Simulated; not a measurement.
# MnCoP: which magnetic order is lowest

Wanted: the moments of MnCoP and the energy of each order that was tried.

Method: PBEsol; plane-wave spin-polarised DFT, collinear, default PAW files, self-consistent single point.

## (1) The structure

The structure is orthorhombic, space group Pnma (No. 62). Conventional cell: a = 5.960 Å, b = 3.490 Å, c = 6.717 Å, α = 90.00°, β = 90.00°, γ = 90.00°. Mn has 5 P at 2.42 to 2.55 Å and 1 Co at 2.69 Å nearest. Co has 4 P at 2.20 to 2.29 Å and 2 Co at 2.52 Å and 1 Mn at 2.69 Å nearest. Nearest to P lie 4 Co at 2.20 to 2.29 Å and 5 Mn at 2.42 to 2.55 Å. Farther neighbours are not listed.

## (2) Order 1, typed as ferro ++++++++

The first start has every moment pointing the same way.

Input file input.yaml:

```yaml
crystal:
  lattice:
    - [5.96, 0.0, 0.0]
    - [0.0, 3.49, 0.0]
    - [0.0, 0.0, 6.717]
  atoms:
    - { symbol: Mn, position: [0.0288, 0.25, 0.835], spin: 3.5 }
    - { symbol: Mn, position: [0.4712, 0.75, 0.335], spin: 3.5 }
    - { symbol: Mn, position: [0.5288, 0.25, 0.665], spin: 3.5 }
    - { symbol: Mn, position: [0.9712, 0.75, 0.165], spin: 3.5 }
    - { symbol: Co, position: [0.1394, 0.25, 0.4463], spin: 2.0 }
    - { symbol: Co, position: [0.3606, 0.75, 0.9463], spin: 2.0 }
    - { symbol: Co, position: [0.6394, 0.25, 0.0537], spin: 2.0 }
    - { symbol: Co, position: [0.8606, 0.75, 0.5537], spin: 2.0 }
    - { symbol: P, position: [0.7642, 0.25, 0.3723] }
    - { symbol: P, position: [0.7358, 0.75, 0.8723] }
    - { symbol: P, position: [0.2642, 0.25, 0.1277] }
    - { symbol: P, position: [0.2358, 0.75, 0.6277] }
magnetization:
  spin_polarized: true
kpoints:
  mp_grid: { grid: [8, 14, 8] }
hamiltonian:
  xc: pbesol
scf:
  occupations: { method: fermi_dirac, width: 0.05 }
  lower_state_search: "off"
checkpoint:
  write: ground.run
  compress: false
  write_wavefunctions: false
  write_every: 100000
```

Launch:

```
$ dft run input.yaml --threads 8 --pin off --max-ram 16384MiB --backend cpu --events-out ev --progress --plain --runs-dir out
```

Numbers of over 12 decimals in the logs are rounded to 6 here.

The program printed:

```text
Engine: dft, aarch64-unknown-linux-gnu
Pseudopotentials: kind: paw
Pseudopotential: Mn, paw, valence charge 15, recommended cutoff 420 eV (normal), Mn.paw
Pseudopotential: Co, paw, valence charge 17, recommended cutoff 420 eV (normal), Co.paw
Pseudopotential: P, paw, valence charge 5, recommended cutoff 420 eV (normal), P.paw
Functional definition: PBEsol
  exchange = pbesol_x
  correlation = pbesol_c
Crystal: 12 atoms, lattice volume = 139.716 Å³
Basis set: ecut = 420 eV, 2715 PW (Γ)
Bands: 102, of which v1, the nominal top of the filled ones, is band 74 counted from 1 (73 counted from 0)
Symmetry: 8 space group operations
Space group: Pnma (ITA 62), of the structure as read, at distance tolerance 5.2e-5 Å
Magnetic group: BNS 62.441 (UNI 539), of the structure as read, at distance tolerance 5.2e-5 Å
k-points: 200 of 896
Non-local potential: Mn, projectors of the file, l = 0: 3, l = 1: 2, l = 2: 3, l = 3: 1
Non-local potential: Co, projectors of the file, l = 0: 3, l = 1: 2, l = 2: 3, l = 3: 1
Non-local potential: P, projectors of the file, l = 0: 2, l = 1: 2, l = 2: 2
PAW form: soft (Blöchl's): semilocal exchange-correlation on the pseudo side does not see the compensation charge
PAW frozen core: Mn, regenerated for the run's functional, and the local potential with it (the file was generated under x = pbe(κ = 0.804, μ = 0.219515), c = pbe(β = 0.066725))
PAW frozen core: Co, regenerated for the run's functional, and the local potential with it (the file was generated under x = pbe(κ = 0.804, μ = 0.219515), c = pbe(β = 0.066725))
PAW frozen core: P, regenerated for the run's functional, and the local potential with it (the file was generated under x = pbe(κ = 0.804, μ = 0.219515), c = pbe(β = 0.066725))
PAW one-centre angular grid: Mn, 590 points (default); XC on 64 Gauss nodes
PAW one-centre angular grid: Co, 590 points (default); XC on 64 Gauss nodes
PAW one-centre angular grid: P, 110 points (default); XC on 64 Gauss nodes
Initial density: superposition of atomic densities (chi_scale 0.1, normalization cell)
Starting moments: Σ|m| = 22 μB on 8 of 12 sites
Initial wavefunctions: pseudopotential atomic-orbital guess
Functional: x = pbesol(κ = 0.804, μ = 0.123457), c = pbesol(β = 0.046)
SCF iter   1: F=—  HF=-38814.199439 eV  |F-HF|=—  |Δ(HF+E_count)|=         —  Δρ=1.39e-1 (↑8.32e-2 ↓1.39e-1)  dr2=2.46e1  dr2_m=1.25e1  M=13.064 μB ∫|m|=14.653 μB  β_m=0.30  ethr=3.10e-3  ⟨swp⟩=5.6  Hψ=149023  notcnv=0  defer=161
preconditioner: auto → Kerker (q_TF=auto, 2.755 Å⁻¹)  [metal: Δε(μ)=0.001 eV  Ē_g=8.299 eV  σ=0.050 eV  W_gap=0.00  n_scr=42 (ndim 8)  ℏωp=28.8 eV  f_vac=0.000  D(μ)=5.26/eV (n_scr^D=42)]
spin=Collinear: Kerker preconditioning applied to the charge; magnetization (m = ρ↑ − ρ↓) channel mixes plain (no charge-response kernel on spin).
SCF iter   2: F=—  HF=-38815.524754 eV  |F-HF|=—  |Δ(HF+E_count)|=    1.33e0  Δρ=1.20e-1 (↑1.20e-1 ↓7.62e-2)  dr2=2.79e1  dr2_m=4.09e0  M=13.148 μB ∫|m|=14.691 μB  β_m=0.30  ethr=3.10e-3  ⟨swp⟩=3.1  Hψ=71904  notcnv=0  defer=4952
SCF iter   3: F=—  HF=-38814.717067 eV  |F-HF|=—  |Δ(HF+E_count)|=   8.08e-1  Δρ=6.28e-2 (↑5.16e-2 ↓6.28e-2)  dr2=2.70e0  dr2_m=3.90e0  M=12.681 μB ∫|m|=14.335 μB  β_m=0.30  ethr=3.10e-3  ⟨swp⟩=2.3  Hψ=55333  notcnv=0  defer=4955
SCF iter   4: F=—  HF=-38814.797021 eV  |F-HF|=—  |Δ(HF+E_count)|=   8.00e-2  Δρ=5.27e-2 (↑5.27e-2 ↓3.26e-2)  dr2=3.64e0  dr2_m=1.69e0  M=12.617 μB ∫|m|=14.205 μB  β_m=0.30  ethr=1.82e-3  ⟨swp⟩=2.5  Hψ=71075  notcnv=0  defer=5084
SCF iter   5: F=—  HF=-38814.820604 eV  |F-HF|=—  |Δ(HF+E_count)|=   2.36e-2  Δρ=3.32e-2 (↑3.17e-2 ↓3.32e-2)  dr2=1.61e-2  dr2_m=1.34e0  M=12.441 μB ∫|m|=14.017 μB  β_m=0.30  ethr=1.82e-3  ⟨swp⟩=2.0  Hψ=42183  notcnv=0  defer=5113
SCF iter   6: F=—  HF=-38814.939756 eV  |F-HF|=—  |Δ(HF+E_count)|=   1.19e-1  Δρ=2.78e-2 (↑2.78e-2 ↓2.37e-2)  dr2=5.04e-2  dr2_m=8.43e-1  M=12.348 μB ∫|m|=13.889 μB  β_m=0.30  ethr=1.09e-5  ⟨swp⟩=2.0  Hψ=61501  notcnv=0  defer=5113
SCF iter   7: F=—  HF=-38815.009446 eV  |F-HF|=—  |Δ(HF+E_count)|=   6.97e-2  Δρ=2.28e-2 (↑2.01e-2 ↓2.28e-2)  dr2=1.83e-2  dr2_m=5.85e-1  M=12.264 μB ∫|m|=13.777 μB  β_m=0.30  ethr=1.09e-5  ⟨swp⟩=2.2  Hψ=64148  notcnv=0  defer=5113
Mixer restart at iter 7: flushing history
spin-set hold released at iteration 7 (site moments contracting): the magnetisation degrees of freedom join the quasi-Newton model from the next iteration; the mixer history was flushed
SCF iter   8: F=—  HF=-38815.055125 eV  |F-HF|=—  |Δ(HF+E_count)|=   4.57e-2  Δρ=1.85e-2 (↑1.85e-2 ↓1.59e-2)  dr2=1.10e-2  dr2_m=3.78e-1  M=12.213 μB ∫|m|=13.692 μB  β_m=0.65  ethr=1.09e-5  ⟨swp⟩=2.0  Hψ=50755  notcnv=0  defer=5119
SCF iter   9: F=—  HF=-38815.448518 eV  |F-HF|=—  |Δ(HF+E_count)|=   3.93e-1  Δρ=4.46e-2 (↑2.65e-2 ↓4.46e-2)  dr2=6.14e0  dr2_m=1.41e-1  M=11.974 μB ∫|m|=13.388 μB  β_m=0.28  ethr=7.45e-6  ⟨swp⟩=3.1  Hψ=86999  notcnv=0  defer=5197  recentre
SCF iter  10: F=—  HF=-38815.126684 eV  |F-HF|=—  |Δ(HF+E_count)|=   3.22e-1  Δρ=7.56e-3 (↑7.56e-3 ↓6.77e-3)  dr2=9.06e-4  dr2_m=6.56e-2  M=12.068 μB ∫|m|=13.450 μB  β_m=0.72  ethr=7.45e-6  ⟨swp⟩=3.0  Hψ=87157  notcnv=0  defer=5356
SCF iter  11: F=—  HF=-38815.142105 eV  |F-HF|=—  |Δ(HF+E_count)|=   1.54e-2  Δρ=1.71e-3 (↑1.71e-3 ↓1.19e-3)  dr2=2.20e-3  dr2_m=1.94e-3  M=12.005 μB ∫|m|=13.298 μB  β_m=0.86  ethr=6.12e-7  ⟨swp⟩=2.6  Hψ=74655  notcnv=0  defer=5356
SCF iter  12: F=—  HF=-38815.143824 eV  |F-HF|=—  |Δ(HF+E_count)|=   1.72e-3  Δρ=1.63e-3 (↑1.63e-3 ↓8.01e-4)  dr2=5.46e-3  dr2_m=3.75e-4  M=12.012 μB ∫|m|=13.298 μB  β_m=0.66  ethr=6.12e-7  ⟨swp⟩=2.1  Hψ=71294  notcnv=0  defer=5356
SCF iter  13: F=—  HF=-38815.142748 eV  |F-HF|=—  |Δ(HF+E_count)|=   1.08e-3  Δρ=3.62e-4 (↑2.46e-4 ↓3.62e-4)  dr2=3.17e-4  dr2_m=2.24e-5  M=12.013 μB ∫|m|=13.293 μB  β_m=0.76  ethr=6.12e-7  ⟨swp⟩=2.0  Hψ=70927  notcnv=0  defer=5356
SCF iter  14: F=—  HF=-38815.142761 eV  |F-HF|=—  |Δ(HF+E_count)|=   1.33e-5  Δρ=2.75e-4 (↑2.27e-4 ↓2.75e-4)  dr2=3.27e-4  dr2_m=1.98e-6  M=12.013 μB ∫|m|=13.299 μB  β_m=0.87  ethr=2.14e-7  ⟨swp⟩=2.0  Hψ=46952  notcnv=0  defer=5354
SCF iter  15: F=—  HF=-38815.142755 eV  |F-HF|=—  |Δ(HF+E_count)|=   6.43e-6  Δρ=2.16e-4 (↑1.85e-4 ↓2.16e-4)  dr2=1.96e-4  dr2_m=5.37e-7  M=12.014 μB ∫|m|=13.301 μB  β_m=0.60  ethr=2.14e-7  ⟨swp⟩=1.0  Hψ=35417  notcnv=0  defer=5354
SCF iter  16: F=—  HF=-38815.142744 eV  |F-HF|=—  |Δ(HF+E_count)|=   1.04e-5  Δρ=3.29e-5 (↑2.52e-5 ↓3.29e-5)  dr2=4.12e-6  dr2_m=3.83e-8  M=12.014 μB ∫|m|=13.301 μB  β_m=0.32  ethr=1.32e-7  ⟨swp⟩=1.0  Hψ=35417  notcnv=0  defer=5354
SCF iter  17: F=—  HF=-38815.142751 eV  |F-HF|=—  |Δ(HF+E_count)|=   7.26e-6  Δρ=3.82e-6 (↑3.76e-6 ↓3.82e-6)  dr2=7.90e-8  dr2_m=3.65e-9  M=12.014 μB ∫|m|=13.301 μB  β_m=0.66  ethr=6.76e-11  ⟨swp⟩=2.2  Hψ=107155  notcnv=0
SCF iter  18: F=-38815.142751 eV  HF=-38815.142751 eV  |F-HF|=1.73e-8  |Δ(HF+E_count)|=   1.91e-9  Δρ=2.23e-6 (↑1.22e-6 ↓2.23e-6)  dr2=2.04e-8  dr2_m=7.95e-10  M=12.014 μB ∫|m|=13.301 μB  ethr=5.33e-11  ⟨swp⟩=1.0  Hψ=82015  notcnv=0
SCF 1 converged in 18 iterations: F = -38815.142751 eV  dr2 = 2.04e-8
  greatest PAW one-centre occupation: 1.002 electrons in one spin orbital (limit 2), on the Mn atom at site 3 (counted from 0), in its partial waves of l = 1
SCF converged after 18 iterations
Magnetization: 12.0141 μB (80.0071 up, 67.9929 down)
Absolute magnetization: 13.3111 μB (∫|ρ↑−ρ↓|, with the PAW one-centre terms)
Spin contamination: 0.6010 ħ² per cell (⟨S²⟩ above its minimum at these occupations)
Per-site moments (μB) at R_I (Å): [(2.696329, 0.996320), (2.696329, 0.996320), (2.696329, 0.996320), (2.696329, 0.996320), (0.311822, 0.909352), (0.311822, 0.909352), (0.311822, 0.909352), (0.311822, 0.909352), (-0.062274, 0.909352), (-0.062274, 0.909352), (-0.062274, 0.909352), (-0.062274, 0.909352)]
Free energy (F): -38815.142751 eV
Harris-Foulkes:  -38815.142751 eV  (|F-HF|=1.73e-8)
Internal energy: -38815.111809 eV  (E = F + TS)
E sigma→0 (E₀):  -38815.127280 eV
Entropy (-TS):   -0.030942 eV (-2.578 meV/atom)
Fermi energy:    16.859742 eV
--- Per-component energies (eV) ---
  E_band       = -1750.513037
  E_kinetic    = 3349.064358
  E_local      = -21117.210064  (includes V_loc(G=0)·N_el)
  E_nonlocal   = 2943.350216
  E_hartree    = 8963.883699
  E_xc         = -1338.544932
  E_vxc        = -1657.274106  (∫ρ·V_xc dr)
  E_paw        = -13243.374553  (= ΣΔE_a)
  E_vpaw       = -3196.203124  (= ΣTr[D̂ρ^β])
  E_aug_tail   = 0.000254  (compensation charges beyond the density's cutoff)
  E_ewald      = -18373.897450
  E_core_change = 1.616662  (= ΣΔE_core)
  E_smearing   = -0.030942  (= −TS)
  E_closure    = 0.000000  (closes the sum)
  Σ components = -38815.142751   (vs F -38815.142751, Δ=0.00e0)
```

Run time: 2.3 min. Hardware: 8 threads of Arm Neoverse N1, shared host; peak memory 3.5 GiB.

Reading the cycles: dr2 is the Hartree energy of the density residual (eV), the measure of convergence; HF is the Harris–Foulkes estimate of the energy, which meets the free energy F at convergence.

Site moment by atom:

```tsv
atom	site moment (μB)
Mn1	2.70
Mn2	2.70
Mn3	2.70
Mn4	2.70
Co5	0.31
Co6	0.31
Co7	0.31
Co8	0.31
P9	-0.06
P10	-0.06
P11	-0.06
P12	-0.06
```

The run ends ferromagnetic, with moments up to 2.70 μB.

## (3) Order 2, typed as antiferro ++−−−−++

Opposed moments come next; the k mesh has the same density, so that energies compare.

input.yaml, the sections that differ from step 2:

```yaml
crystal:
  lattice:
    - [5.96, 0.0, 0.0]
    - [0.0, 3.49, 0.0]
    - [0.0, 0.0, 6.717]
  atoms:
    - { symbol: Mn, position: [0.0288, 0.25, 0.835], spin: 3.5 }
    - { symbol: Mn, position: [0.4712, 0.75, 0.335], spin: 3.5 }
    - { symbol: Mn, position: [0.5288, 0.25, 0.665], spin: -3.5 }
    - { symbol: Mn, position: [0.9712, 0.75, 0.165], spin: -3.5 }
    - { symbol: Co, position: [0.1394, 0.25, 0.4463], spin: -2.0 }
    - { symbol: Co, position: [0.3606, 0.75, 0.9463], spin: -2.0 }
    - { symbol: Co, position: [0.6394, 0.25, 0.0537], spin: 2.0 }
    - { symbol: Co, position: [0.8606, 0.75, 0.5537], spin: 2.0 }
    - { symbol: P, position: [0.7642, 0.25, 0.3723] }
    - { symbol: P, position: [0.7358, 0.75, 0.8723] }
    - { symbol: P, position: [0.2642, 0.25, 0.1277] }
    - { symbol: P, position: [0.2358, 0.75, 0.6277] }
# magnetization, kpoints, hamiltonian, scf, checkpoint: as in step 2
```

The program printed:

```text
[...]
Crystal: 12 atoms, lattice volume = 139.716 Å³
Basis set: ecut = 420 eV, 2715 PW (Γ)
Bands: 102, of which v1, the nominal top of the filled ones, is band 74 counted from 1 (73 counted from 0)
Symmetry: 4 space group operations
[...]
k-points: 200 of 896 (time reversal used)
[...]
Starting moments: Σ|m| = 22 μB on 8 of 12 sites
Starting magnetic order: antiferromagnet; an inversion exchanges its spin sublattices: spin-degenerate at every k-point
[...]
SCF iter   1: F=—  HF=-38813.990412 eV  |F-HF|=—  |Δ(HF+E_count)|=         —  Δρ=1.06e-1 (↑1.06e-1 ↓1.06e-1)  dr2=2.61e1  dr2_m=9.79e0  M=0.000 μB ∫|m|=15.518 μB  β_m=0.30  ethr=3.10e-3  ⟨swp⟩=5.5  Hψ=151051  notcnv=0  defer=435
[...]
SCF iter  28: F=-38814.335008 eV  HF=-38814.335008 eV  |F-HF|=7.35e-10  |Δ(HF+E_count)|=   2.64e-8  Δρ=6.56e-7 (↑5.04e-7 ↓6.56e-7)  dr2=1.14e-9  dr2_m=1.90e-11  M=0.000 μB ∫|m|=11.998 μB  ethr=4.16e-11  ⟨swp⟩=1.0  Hψ=89143  notcnv=0
SCF 1 converged in 28 iterations: F = -38814.335008 eV  dr2 = 1.14e-9
[...]
SCF converged after 28 iterations
an eigenvalue changed by more than its tolerance at an iteration that met the thresholds in force, so the SCF went on 1 time: the last check found none over its tolerance
Magnetization: 0.0000 μB (74.0000 up, 74.0000 down)
Absolute magnetization: 12.0774 μB (∫|ρ↑−ρ↓|, with the PAW one-centre terms)
[...]
Per-site moments (μB) at R_I (Å): [(2.640953, 0.996320), (2.640953, 0.996320), (-2.640951, 0.996320), (-2.640951, 0.996320), (-0.037400, 0.909352), (-0.037400, 0.909352), (0.037403, 0.909352), (0.037403, 0.909352), (0.013243, 0.909352), (0.013243, 0.909352), (-0.013243, 0.909352), (-0.013243, 0.909352)]
Free energy (F): -38814.335008 eV
[...]
Internal energy: -38814.230770 eV  (E = F + TS)
E sigma→0 (E₀):  -38814.282889 eV
Entropy (-TS):   -0.104238 eV (-8.686 meV/atom)
Fermi energy:    16.941860 eV
[...]
```

Run time: 5.9 min. Hardware: 8 threads; peak memory 3.9 GiB; 47 min of CPU time.

Site moment by atom:

```tsv
atom	site moment (μB)
Mn1	2.64
Mn2	2.64
Mn3	-2.64
Mn4	-2.64
Co5	-0.04
Co6	-0.04
Co7	0.04
Co8	0.04
P9	0.01
P10	0.01
P11	-0.01
P12	-0.01
```

The run ends antiferromagnetic, with moments up to 2.64 μB; some typed moments fell under 0.15 μB, 67.3 meV an atom above the first run in free energy.

## (4) Start 3: antiferro +−+−+−−+

input.yaml, the sections that differ from step 3:

```yaml
crystal:
  lattice:
    - [5.96, 0.0, 0.0]
    - [0.0, 3.49, 0.0]
    - [0.0, 0.0, 6.717]
  atoms:
    - { symbol: Mn, position: [0.0288, 0.25, 0.835], spin: 3.5 }
    - { symbol: Mn, position: [0.4712, 0.75, 0.335], spin: -3.5 }
    - { symbol: Mn, position: [0.5288, 0.25, 0.665], spin: 3.5 }
    - { symbol: Mn, position: [0.9712, 0.75, 0.165], spin: -3.5 }
    - { symbol: Co, position: [0.1394, 0.25, 0.4463], spin: 2.0 }
    - { symbol: Co, position: [0.3606, 0.75, 0.9463], spin: -2.0 }
    - { symbol: Co, position: [0.6394, 0.25, 0.0537], spin: -2.0 }
    - { symbol: Co, position: [0.8606, 0.75, 0.5537], spin: 2.0 }
    - { symbol: P, position: [0.7642, 0.25, 0.3723] }
    - { symbol: P, position: [0.7358, 0.75, 0.8723] }
    - { symbol: P, position: [0.2642, 0.25, 0.1277] }
    - { symbol: P, position: [0.2358, 0.75, 0.6277] }
# magnetization, kpoints, hamiltonian, scf, checkpoint: as in step 3
```

The program printed:

```text
Engine: dft, aarch64-unknown-linux-gnu
Pseudopotentials: kind: paw
Pseudopotential: Mn, paw, valence charge 15, recommended cutoff 420 eV (normal), Mn.paw
Pseudopotential: Co, paw, valence charge 17, recommended cutoff 420 eV (normal), Co.paw
Pseudopotential: P, paw, valence charge 5, recommended cutoff 420 eV (normal), P.paw
Functional definition: PBEsol
  exchange = pbesol_x
  correlation = pbesol_c
Crystal: 12 atoms, lattice volume = 139.716 Å³
Basis set: ecut = 420 eV, 2715 PW (Γ)
[...]
SCF iter  31: F=—  HF=-38814.275397 eV  |F-HF|=—  |Δ(HF+E_count)|=   1.11e-6  Δρ=1.09e-4 (↑1.09e-4 ↓9.20e-5)  dr2=5.40e-5  dr2_m=1.02e-6  M=-0.002 μB ∫|m|=11.946 μB  β_m=0.27  ethr=2.33e-8  ⟨swp⟩=2.0  Hψ=51456  notcnv=0  defer=7533
SCF iter  32: F=—  HF=-38814.275395 eV  |F-HF|=—  |Δ(HF+E_count)|=   1.68e-6  Δρ=7.09e-5 (↑7.09e-5 ↓6.56e-5)  dr2=1.92e-5  dr2_m=4.78e-7  M=-0.003 μB ∫|m|=11.945 μB  β_m=0.21  ethr=2.33e-8  ⟨swp⟩=1.7  Hψ=52199  notcnv=0  defer=7533
Error: SIGTERM received: cancelled by the caller after 32 completed SCF iterations
```

The job ended after 8.8 min (8 threads; peak memory 5.1 GiB).

Residual by cycle:

cycle, log10 residual and a bar from the least value:
```
        1        1.4 ##############################
        4        0.9 ############################
        7       -1.0 ###################
        9       -2.3 ############
       12       -2.9 #########
       15       -0.3 ######################
       18       -2.1 #############
       21       -2.0 #############
       24       -3.2 #######
       26       -2.6 ###########
       29       -4.3 ##
       32       -4.7
```

The run was cut off at its time limit.

After 32 cycles the residual stands at 1.9e-5.

The program's message: “Error: SIGTERM received: cancelled by the caller after 32 completed SCF iterations”

(Continued in part 2 of 2.)

[Logs and program files are shortened in this print: banners, set-up blocks, solver, clock and traceback lines can be left out without a mark of their own.]

[Logs are printed without paths, hosts, clocks, repeated set-up lines and the standing remarks that a program may print on its own settings, such as how far it seeks lower states.]

[Hosts, paths, dates, database ids (printed as entryN), source tags and the programs' standing remarks are cut or masked in the printed files.]

[Where a cell is said to come from a database of computed structures, the database is the Materials Project.]
